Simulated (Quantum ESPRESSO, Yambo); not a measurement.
Planning a run of Yambo 5.3.0 on PbS (Galena). The input:

```
HF_and_locXC
gw0
dyson
ppa
em1d
rim_cut
RandQpts= 1000000
RandGvec= 1 RL
EXXRLvcs= 76 Ry
VXCRLvcs= 304 Ry
Chimod= "HARTREE"
% BndsRnXp
 1 | 90 |
%
NGsBlkXp= 11 Ry
% LongDrXp
 1 | 1 | 1 |
%
% GbndRnge
 1 | 90 |
%
DysSolver= "n"
ExtendOut
PPAPntXp= 27.21138 eV
% QPkrange
 1 | 8 | 10 | 18 |
%
```

The database entry behind the starting cell differs from later determinations by our own check (about 0.1 % short), so it need not match the best structure at ambient conditions.

```sh
OMP_NUM_THREADS=1 mpirun -n 4 yambo -F gw2.in -J gw2,gw1_W -C gw2 > gw2.log
```

The stored states that it reads are on a 4×4×4 mesh. Symmetry: Fm-3m, No. 225, cubic system. Conventional cell: a = 5.931 Å, b = 5.931 Å, c = 5.931 Å, α = 90.00°, β = 90.00°, γ = 90.00°. Pb has 6 S at 2.97 Å nearest. Nearest to S lie 6 Pb at 2.97 Å. Farther neighbours and most contacts between anions are not listed.

Q: Estimate wall time and host memory on 4 MPI ranks of Arm Neoverse V1, shared host.

It took 4.9 min; on shared hardware allow 2.4 min to 9.7 min. Peak host memory was 1.7 GiB.

The screening grows as filled bands × empty bands × pairs of k points, times the square of the screening basis for the matrix.

[Paths, hosts, dates, memory and timing lines, banners, echoed tables and standing remarks are left out of the program output.]

[Logs are printed without paths, hosts, clocks, repeated set-up lines and the standing remarks that a program may print on its own settings, such as how far it seeks lower states.]

[Runs of the session that timed out or met a known fault of the program may be left out.]

[Hosts, paths, dates, database ids (printed as entryN), source tags and the programs' standing remarks are cut or masked in the printed files.]

[This study's Quantum ESPRESSO runs used version 7.5.]
